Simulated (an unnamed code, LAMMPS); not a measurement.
# Rapidly quenched Si57Al14Cu29 (at. %) (111 atoms): cost and accuracy of settings

Aim: see how far forces, energy and pressure of rapidly quenched Si57Al14Cu29 (at. %) (111 atoms) move when the settings change, and what each change costs. A setting counts as converged where the r.m.s. difference of forces stays under 1 % of the r.m.s. force.

Method: Kohn-Sham DFT, PBE, PAW (set soft_2), plane waves, in the unnamed code.

Most raw output is cut from this account.

## (1) Set-up

The cell holds 111 atoms: 63 Si, 16 Al and 32 Cu. Cell: a = 12.190 Å, b = 12.190 Å, c = 12.190 Å, α = 90.0°, β = 90.0°, γ = 90.0°. 111 atoms (63 Si, 16 Al, 32 Cu) placed at random at 3.66 g/cm³, melted at 2000 K for 10 ps at fixed volume with the MEAM Al-Si-Mg-Cu-Fe potential (Jelinek et al., Phys. Rev. B 85, 245102 (2012)). Quenched from 2000 K to 300 K at 10 K/ps and zero pressure, held 5 ps, then minimised at fixed cell.

What the set-up can't give: The quench rate of 10 K/ps is many orders above laboratory rates, so the cell is likely richer in defects and strain than a real sample. The starting topology of bonds comes from the classical model, and needn't be the one that DFT or experiment would give. Only the Γ point is sampled in the main run, in a cell whose shortest periodic width is 12 Å.

## (2) The classical run that made the cell

A classical potential makes the cell, at a small fraction of what the same run would cost in DFT.

This step: classical MD, MEAM Al-Si-Mg-Cu-Fe potential (Jelinek et al., Phys. Rev. B 85, 245102 (2012)) (LAMMPS 22 Jul 2025 - Update 4).

Contents of in.lmp:

```
# melt-quench of Si63Al16Cu32
units metal
atom_style atomic
boundary p p p
region box block 0 12.4361 0 12.4361 0 12.4361
create_box 3 box
mass 1 28.0850   # Si
mass 2 26.9815   # Al
mass 3 63.5460   # Cu
create_atoms 1 random 63 381166 NULL overlap 1.86 maxtry 2000
create_atoms 2 random 16 381173 NULL overlap 1.86 maxtry 2000
create_atoms 3 random 32 381180 NULL overlap 1.86 maxtry 2000
pair_style meam
pair_coeff * * library.meam AlS SiS MgS CuS FeS AlSiMgCuFe.meam SiS AlS CuS
neigh_modify delay 0 every 1 check yes
thermo_style custom step time temp pe press density
thermo_modify norm yes
timestep 0.002
thermo 100
min_style cg
minimize 1e-4 1e-4 200 2000
reset_timestep 0
velocity all create 2000 381167 mom yes dist gaussian
fix lim all nve/limit 0.05
fix lan all langevin 2000 2000 0.2 381168 zero yes
thermo 500
run 1000 post no
unfix lim
unfix lan
thermo 833
fix md all nvt temp 2000 2000 0.2
run 5000 post no
unfix md
thermo 8500
fix md all npt temp 2000 300 0.2 iso 0 0 2
run 85000 post no
unfix md
thermo 1250
fix md all npt temp 300 300 0.2 iso 0 0 2
run 2500 post no
unfix md
thermo 100
min_style cg
minimize 0 1e-3 2000 20000
write_dump all custom glass.dump id type xs ys zs modify sort id
```

The run is started by

```console
$ lmp -in in.lmp -log none -nocite
```

## (3) Plane-wave single point

The first run fixes the reference, at a cutoff of 420 eV.

Contents of input.yaml:

```yaml
crystal:
  lattice:
    - [12.19003, 0.0, 0.0]
    - [0.0, 12.19003, 0.0]
    - [0.0, 0.0, 12.19003]
  atoms:
    - { symbol: Si, position: [0.72434, 0.96141, 0.29124] }
    - { symbol: Si, position: [0.37997, 0.49474, 0.57645] }
    - { symbol: Si, position: [0.50362, 0.1456, 0.63303] }
    - { symbol: Si, position: [0.08647, 0.52967, 0.64918] }
    - { symbol: Si, position: [0.80827, 0.76922, 0.37025] }
    - { symbol: Si, position: [0.68731, 0.16262, 0.87449] }
    - { symbol: Si, position: [0.96694, 0.60571, 0.22809] }
    - { symbol: Si, position: [0.25963, 0.68804, 0.66037] }
    - { symbol: Si, position: [0.3941, 0.47166, 0.83773] }
    - { symbol: Si, position: [0.24892, 0.6333, 0.075] }
    - { symbol: Si, position: [0.22902, 0.90537, 0.66217] }
    - { symbol: Si, position: [0.39961, 0.78352, 0.81445] }
    - { symbol: Si, position: [0.5953, 0.7723, 0.39533] }
    - { symbol: Si, position: [0.19105, 0.95503, 0.09933] }
    - { symbol: Si, position: [0.97778, 0.62825, 0.46562] }
    - { symbol: Si, position: [0.79812, 0.19303, 0.25948] }
    - { symbol: Si, position: [0.18649, 0.36533, 0.79385] }
    - { symbol: Si, position: [0.42175, 0.12413, 0.99906] }
    - { symbol: Si, position: [0.55201, 0.57028, 0.46847] }
    - { symbol: Si, position: [0.89871, 0.66455, 0.72738] }
    - { symbol: Si, position: [0.83795, 0.8607, 0.7825] }
    - { symbol: Si, position: [0.75158, 0.97476, 0.61353] }
    - { symbol: Si, position: [0.04289, 0.90216, 0.83116] }
    - { symbol: Si, position: [0.45871, 0.85936, 0.59753] }
    - { symbol: Si, position: [0.96291, 0.38282, 0.17913] }
    - { symbol: Si, position: [0.45326, 0.96441, 0.22388] }
    - { symbol: Si, position: [0.80938, 0.93695, 0.05765] }
    - { symbol: Si, position: [0.92146, 0.42725, 0.53946] }
    - { symbol: Si, position: [0.95342, 0.6895, 0.0092] }
    - { symbol: Si, position: [0.52577, 0.79752, 0.01084] }
    - { symbol: Si, position: [0.58128, 0.58185, 0.01063] }
    - { symbol: Si, position: [0.13023, 0.31592, 0.47223] }
    - { symbol: Si, position: [0.1931, 0.50985, 0.31108] }
    - { symbol: Si, position: [0.62658, 0.31739, 0.40838] }
    - { symbol: Si, position: [0.19336, 0.91952, 0.45906] }
    - { symbol: Si, position: [0.04732, 0.78907, 0.61925] }
    - { symbol: Si, position: [0.11556, 0.11551, 0.65747] }
    - { symbol: Si, position: [0.19308, 0.69855, 0.45222] }
    - { symbol: Si, position: [0.7946, 0.75228, 0.1594] }
    - { symbol: Si, position: [0.58629, 0.98691, 0.46569] }
    - { symbol: Si, position: [0.16793, 0.21238, 0.15869] }
    - { symbol: Si, position: [0.62635, 0.53213, 0.6741] }
    - { symbol: Si, position: [0.60242, 0.74614, 0.74458] }
    - { symbol: Si, position: [0.16475, 0.13118, 0.92205] }
    - { symbol: Si, position: [0.67071, 0.37849, 0.19426] }
    - { symbol: Si, position: [0.78182, 0.66137, 0.55935] }
    - { symbol: Si, position: [0.43338, 0.35942, 0.15268] }
    - { symbol: Si, position: [0.70219, 0.40252, 0.93007] }
    - { symbol: Si, position: [0.36868, 0.75903, 0.32116] }
    - { symbol: Si, position: [0.90943, 0.17701, 0.8711] }
    - { symbol: Si, position: [0.59002, 0.13134, 0.25495] }
    - { symbol: Si, position: [0.59653, 0.62586, 0.22316] }
    - { symbol: Si, position: [0.92814, 0.22439, 0.4555] }
    - { symbol: Si, position: [0.61589, 0.96913, 0.78754] }
    - { symbol: Si, position: [0.90239, 0.9941, 0.44053] }
    - { symbol: Si, position: [0.75238, 0.67743, 0.90601] }
    - { symbol: Si, position: [0.72157, 0.32793, 0.61996] }
    - { symbol: Si, position: [0.3264, 0.10057, 0.33746] }
    - { symbol: Si, position: [0.88809, 0.16932, 0.6582] }
    - { symbol: Si, position: [0.7734, 0.56038, 0.31338] }
    - { symbol: Si, position: [0.9927, 0.82835, 0.2259] }
    - { symbol: Si, position: [0.89266, 0.37431, 0.74553] }
    - { symbol: Si, position: [0.5661, 0.32828, 0.76882] }
    - { symbol: Al, position: [0.81289, 0.25466, 0.049] }
    - { symbol: Al, position: [0.16234, 0.77004, 0.96267] }
    - { symbol: Al, position: [0.3331, 0.8126, 0.11823] }
    - { symbol: Al, position: [0.27792, 0.95801, 0.9059] }
    - { symbol: Al, position: [0.04155, 0.08759, 0.06039] }
    - { symbol: Al, position: [0.90882, 0.46422, 0.96034] }
    - { symbol: Al, position: [0.29519, 0.18443, 0.54109] }
    - { symbol: Al, position: [0.37326, 0.57385, 0.21232] }
    - { symbol: Al, position: [0.06534, 0.30238, 0.98566] }
    - { symbol: Al, position: [0.12108, 0.03739, 0.27306] }
    - { symbol: Al, position: [0.20504, 0.43581, 0.11438] }
    - { symbol: Al, position: [0.12064, 0.5422, 0.93812] }
    - { symbol: Al, position: [0.30557, 0.15616, 0.79117] }
    - { symbol: Al, position: [0.30981, 0.30129, 0.97474] }
    - { symbol: Al, position: [0.59321, 0.01048, 0.05484] }
    [... 27 atom lines left out ...]
    - { symbol: Cu, position: [0.39899, 0.6383, 0.95227] }
    - { symbol: Cu, position: [0.04872, 0.07803, 0.81786] }
    - { symbol: Cu, position: [0.09627, 0.68464, 0.77529] }
    - { symbol: Cu, position: [0.95748, 0.96777, 0.641] }
    - { symbol: Cu, position: [0.61035, 0.82955, 0.20601] }
    - { symbol: Cu, position: [0.73974, 0.48968, 0.49312] }
kpoints:
  mp_grid: { grid: [1, 1, 1] }
hamiltonian:
  xc: pbe
scf:
  occupations: { method: gaussian, width: 0.05 }
output:
  forces: true
  stress: true
  populations: true
  dos:
    method: { smearing: { sigma: 0.08 } }
    de: 0.1
    projected: { site_lists: { Al: [Al], Cu: [Cu], Si: [Si] } }
  eigenvalues: true
  write_density: true
  write_potential: true
  volumetric_format: npy
```

The run is started by

```console
$ dft run input.yaml --threads 8 --pin off --max-ram 15872MiB --backend cpu --events-out ev --progress --plain --runs-dir out
```

Elapsed: 29 s, on 8 threads of Arm Neoverse V2, shared host; peak memory 3 GiB.

Read from the output:

| Item | Value |
| --- | --- |
| free energy | -260620.3014 eV |
| free energy per atom | -2347.9306 eV/atom |
| SCF cycles | 11 |
| pressure | -2.396 GPa |
| r.m.s. force component | 0.6181 eV/Å |
| longest force | 3.542 eV/Å |
| Fermi energy | 9.426 eV |
| levels partly filled by over 2 per cent | 4 |
| spilling of the projection | 0.009193 |

The r.m.s. force component of 0.62 eV/Å and the pressure of -2.4 GPa set the scale for the differences below.

## (4) Accuracy high

The program's preset is set to high. The cutoff stays at 420 eV, so this doesn't test the plane-wave basis.

input.yaml, the sections that differ from step 3:

```yaml
output:
  forces: true
  stress: true
  populations: true
  dos:
    method: { smearing: { sigma: 0.1 } }
    de: 0.1
    projected: { site_lists: { Al: [Al], Cu: [Cu], Si: [Si] } }
  eigenvalues: true
accuracy: high
# crystal, kpoints, hamiltonian, scf: as in step 3
```

The job ended after 33 s (8 threads; peak memory 3 GiB).

Forces differ from the reference by 0.006 meV/Å r.m.s., 0.001 % of their size, well within a tolerance of 1 %.

## (5) Dispersion D3(BJ)+ATM

Semilocal functionals miss long-range dispersion, so a term for it is added. Such a term doesn't depend on the density, so the levels stay.

This step: Kohn-Sham DFT, PBE+D3(BJ) with three-body term, PAW (set soft_2), plane waves (unnamed code).

Edit input.yaml of step 4 so:

```diff
@@ -11,2 +11,3 @@
   xc: pbe
+  dispersion: d3bjatm
 scf:
@@ -22,2 +23 @@
   eigenvalues: true
-accuracy: high
```

Run time: 27 s. Hardware: 8 threads; peak memory 3 GiB.

The program notes that the dispersion model switches parameters near this geometry.

Forces differ from the reference by 8.1 meV/Å r.m.s., 1.3 % of their size; the pressure by -3.3 GPa. The program warns that the dispersion model switches parameters near this geometry, so part of the change in forces and pressure may be an artefact.

## (6) Cutoff 600 eV

The basis is enlarged, to see how much basis error the reference still holds. It goes from 420 to 600 eV.

This step: Kohn-Sham DFT, PBE, PAW (set soft_2), plane waves (unnamed code).

Edit input.yaml of step 5 so:

```diff
@@ -11,3 +11,2 @@
   xc: pbe
-  dispersion: d3bjatm
 scf:
@@ -23 +22,3 @@
   eigenvalues: true
+basis:
+  ecutwfc: "600 eV"
```

Run time: 43 s. Hardware: 8 threads; peak memory 4.5 GiB; 5.5 min of CPU time.

Forces differ from the reference by 0.29 meV/Å r.m.s., 0.046 % of their size, well within a tolerance of 1 %; the energy by -1.0 meV/atom. It took 43 s and 12 cycles; the reference's time can't be set against it, since the two runs asked for unlike analyses.

## (7) Cutoff 200 eV

A lower cutoff means fewer plane waves; the question is what that does to the forces. It goes from 420 to 200 eV.

Edit input.yaml of step 6 so:

```diff
@@ -18,3 +18,3 @@
   dos:
-    method: { smearing: { sigma: 0.1 } }
+    method: { smearing: { sigma: 0.15 } }
     de: 0.1
@@ -23,2 +23,2 @@
 basis:
-  ecutwfc: "600 eV"
+  ecutwfc: "200 eV"
```

Elapsed: 12 s, on 8 threads; peak memory 1.4 GiB.

The program notes that the cutoff lies under the one recommended for these potentials.

Forces differ from the reference by 122 meV/Å r.m.s., 20 % of their size, far over a tolerance of 1 %; the energy by +4507 meV/atom and the pressure by +1.7 GPa. The setting is coarser than the default on purpose.

## (8) Functional r2SCAN (500 eV)

The meta-GGA r2SCAN uses the kinetic energy density as well as the density and its gradient. Besides, the cutoff goes from 420 to 500 eV.

This step: Kohn-Sham DFT, r2SCAN, PAW (set soft_2), plane waves (unnamed code).

Edit input.yaml of step 7 so:

```diff
@@ -10,3 +10,3 @@
 hamiltonian:
-  xc: pbe
+  xc: r2scan
 scf:
@@ -16,3 +16,3 @@
   stress: true
-  populations: true
+  populations: intrinsic
   dos:
@@ -22,3 +22 @@
   eigenvalues: true
-basis:
-  ecutwfc: "200 eV"
```

It took 66 s on 8 threads; peak memory 5.5 GiB.

Forces differ from the reference by 60 meV/Å r.m.s., 9.7 % of their size; the pressure by -2.2 GPa. It took 66 s and 17 cycles; the reference's time can't be set against it, since the two runs asked for unlike analyses.

## (9) Own harder PAW set (900 eV)

The potentials are swapped, which tests an error that a higher cutoff doesn't remove. The valence count goes from 908 to 1036 electrons, so the frozen core changes too. Besides, the cutoff goes from 420 to 900 eV.

This step: Kohn-Sham DFT, PBE, PAW (dft set), plane waves (unnamed code).

input.yaml, the sections that differ from step 8:

```yaml
hamiltonian:
  xc: pbe
  pseudopotentials: { kind: paw, source: dft }
output:
  forces: true
  stress: true
  populations: true
  dos:
    method: { smearing: { sigma: 0.08 } }
    de: 0.1
    projected: { site_lists: { Al: [Al], Cu: [Cu], Si: [Si] } }
  eigenvalues: true
# crystal, kpoints, scf: as in step 8
```

Run time: 1.8 min. Hardware: 8 threads; peak memory 8.1 GiB; 14 min of CPU time.

Keys that differ from the reference: hamiltonian.pseudopotentials.kind = "paw" and hamiltonian.pseudopotentials.source = "dft".

Forces differ from the reference by 0.97 meV/Å r.m.s., 0.16 % of their size. It took 1.8 min and 15 cycles; the reference's time can't be set against it, since the two runs asked for unlike analyses.

## (10) K-mesh 2×2×2

Large cells are often run on few k-points; this run checks whether the reference had enough.

This step: Kohn-Sham DFT, PBE, PAW (set soft_2), plane waves (unnamed code).

input.yaml, the sections that differ from step 9:

```yaml
kpoints:
  mp_grid: { grid: [2, 2, 2] }
hamiltonian:
  xc: pbe
output:
  forces: true
  stress: true
  populations: true
  dos:
    method: { smearing: { sigma: 0.15 } }
    de: 0.1
    projected: { site_lists: { Al: [Al], Cu: [Cu], Si: [Si] } }
  eigenvalues: true
# crystal, scf: as in step 9
```

Run time: 4.8 min. Hardware: 8 threads; peak memory 12 GiB; 37 min of CPU time.

The program notes that it cut back its work space to fit the memory limit.

Forces differ from the reference by 127 meV/Å r.m.s., 20 % of their size, far over a tolerance of 1 %; the energy by +2.6 meV/atom and the pressure by +0.13 GPa. It took 4.8 min and 11 cycles; the reference's time can't be set against it, since the two runs asked for unlike analyses. This is the tighter run, so the reference isn't converged in this setting (nor is this run shown to be).

## (11) Support functions medium

The cell is solved in localised support functions.

This step: Kohn-Sham DFT, PBE, PAW (set soft_2), localised support functions (medium) (unnamed code).

input.yaml, the sections that differ from step 10:

```yaml
kpoints:
  mp_grid: { grid: [1, 1, 1] }
scf:
  occupations: { method: gaussian, width: 0.05 }
  eigensolver: { kind: { support_functions: { accuracy: medium } } }
  max_iter: 150
output:
  forces: true
  stress: true
  populations: true
  dos:
    method: { smearing: { sigma: 0.08 } }
    de: 0.1
    projected: { site_lists: { Al: [Al], Cu: [Cu], Si: [Si] } }
  eigenvalues: true
# crystal, hamiltonian: as in step 10
```

Run time: 1.7 min. Hardware: 8 threads; peak memory 3.3 GiB.

The program notes that the band table was not solved further than the SCF left it and it switched symmetry off.

Keys that differ from the reference: support_functions.accuracy = "medium" and scf.max_iter = 150.

Forces differ from the reference by 0.82 meV/Å r.m.s., 0.13 % of their size, well within a tolerance of 1 %; the energy by -1.2 meV/atom. It took 1.7 min and 15 cycles; the reference's time can't be set against it, since the two runs asked for unlike analyses.

## (12) Changed: scf.n_extra_bands = 4

Changed here: scf.n_extra_bands = 4.

This step: Kohn-Sham DFT, PBE, PAW (set soft_2), plane waves (unnamed code).

Edit input.yaml of step 11 so:

```diff
@@ -13,4 +13,3 @@
   occupations: { method: gaussian, width: 0.05 }
-  eigensolver: { kind: { support_functions: { accuracy: medium } } }
-  max_iter: 150
+  n_extra_bands: 4
 output:
```

It took 30 s on 8 threads; peak memory 2.8 GiB; 3.9 min of CPU time.

Forces differ from the reference by 0.005 meV/Å r.m.s., 9.0e-4 % of their size, well within a tolerance of 1 %.

## (13) The ladder side by side

Each row is set against the plane-wave reference (Kohn-Sham DFT, PBE, PAW (set soft_2), plane waves; r.m.s. force component 0.618 eV/Å). Energies are set beside the reference only for runs with its functional, potentials and electron count. The program adds a Pulay correction for the finite basis to its stress, so pressure follows the cutoff otherwise than in a code without one. Times are for 8 threads of Arm Neoverse V2, shared host. The reference's time includes grids, which some other runs skip.

```tsv
run	Δ force, r.m.s. (meV/Å)	share of r.m.s. force (%)	Δ energy (meV/atom)	Δ pressure (GPa)	cycles	time	host memory (GiB)
reference	-	-	-	-	11	29 s	3.0
accuracy high	0.006	0.001	0	0	15	33 s	3.0
dispersion D3(BJ)+ATM ‡	8.06	1.30	-	-3.34	11	27 s	3.0
cutoff 600 eV	0.287	0.0464	-1.04	-0.0024	12	43 s	4.5
cutoff 200 eV	122	19.7	4507	1.73	13	12 s	1.4
functional r2SCAN (500 eV)	60.2	9.74	-	-2.19	17	66 s	5.5
own harder PAW set (900 eV)	0.969	0.157	-	0.0147	15	1.8 min	8.1
k-mesh 2×2×2	127	20.5	2.62	0.127	11	4.8 min	12
support functions medium	0.818	0.132	-1.17	0.0066	15	1.7 min	3.3
scf.n_extra_bands = 4	0.005	9.0e-4	0	0	17	30 s	2.8
```

‡ The program warns that the dispersion model switches parameters near this geometry, so part of these differences may be an artefact.

[end of part 1 of 2]

[Logs are printed without paths, hosts, clocks, repeated set-up lines and the standing remarks that a program may print on its own settings, such as how far it seeks lower states.]

[Hosts, paths, dates, database ids (printed as entryN), source tags and the programs' standing remarks are cut or masked in the printed files.]
